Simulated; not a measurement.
### Li+ TFSI- in sulfolane and ethyl methyl carbonate and propylene carbonate at 330 K (89 atoms): support functions against a reference

The cell holds 89 atoms: 17 O, 4 S, 22 C, 38 H, 1 N, 6 F and 1 Li. Cell: a = 10.118 Å, b = 10.118 Å, c = 10.118 Å, α = 90.0°, β = 90.0°, γ = 90.0°. 2 sulfolane, 2 ethyl methyl carbonate, 1 propylene carbonate, 1 Li+, 1 TFSI- placed at random, at 1.34 g/cm^3; overlaps pushed apart, then 10 ps at 550 K with Joung-Cheatham ions (J. Phys. Chem. B 112, 9020 (2008)); MMFF94 bonds, angles, torsions, charges and radii (Halgren, J. Comput. Chem. 17, 490 (1996)) in harmonic and 12-6 forms; charges of ions scaled by 0.8. Snapshot after 30 ps at 330 K and fixed volume.

- method: Kohn-Sham DFT, PBE+D3(BJ), PAW (set soft_2), plane waves (and 2 further levels or steps)
- program: unnamed code
- settings of one run: cutoff 420 eV, 1×1×1 k-mesh, Fermi-Dirac occupations, smearing width 0.05 eV
- cost: 10 runs, 13 min in all on 4 threads of Arm Neoverse V1, shared host (the runs of this entry)
- notes: One k-point samples the zone, so gaps and level spacings can miss the band edges. The program’s warnings: xc potential rough in thin density. Between filled and empty levels lie 4.78 eV (at Γ alone); a semilocal functional tends to put such gaps too low. In a disordered cell it changes from sample to sample and from frame to frame. The pressure of 1.9 GPa is that of one thermal frame, in which the classical model’s bond lengths enter as well as the volume, without the kinetic term and with the strain of bonds inside molecules. Only the Γ point is sampled, in a cell whose shortest periodic width is 10 Å.
- free energy per atom: -278.7760 eV/atom
- pressure: 1.92 GPa
- r.m.s. force component: 1.012 eV/Å
- spacing of highest filled and lowest empty level: 4.776 eV
- wall time of the 7 DFT runs: 12 min

Against plane waves at 420 eV, the forces differ by 5.6 meV/Å (0.56 %) with support functions medium. At 89 atoms the fastest of the runs at a preset level, support functions low, takes roughly 6.8 times the time of plane waves (whose run also made extra analyses, so the like-for-like ratio is larger), in 15 SCF cycles against 11.

[Hosts, paths, dates, database ids (printed as entryN), source tags and the programs' standing remarks are cut or masked in the printed files.]

[The MMFF94 radii named for the starting cell were scaled by 0.96; in molecules described by MMFF94, hydrogen bound to N, O or S took a small fixed 12-6 site in their place.]
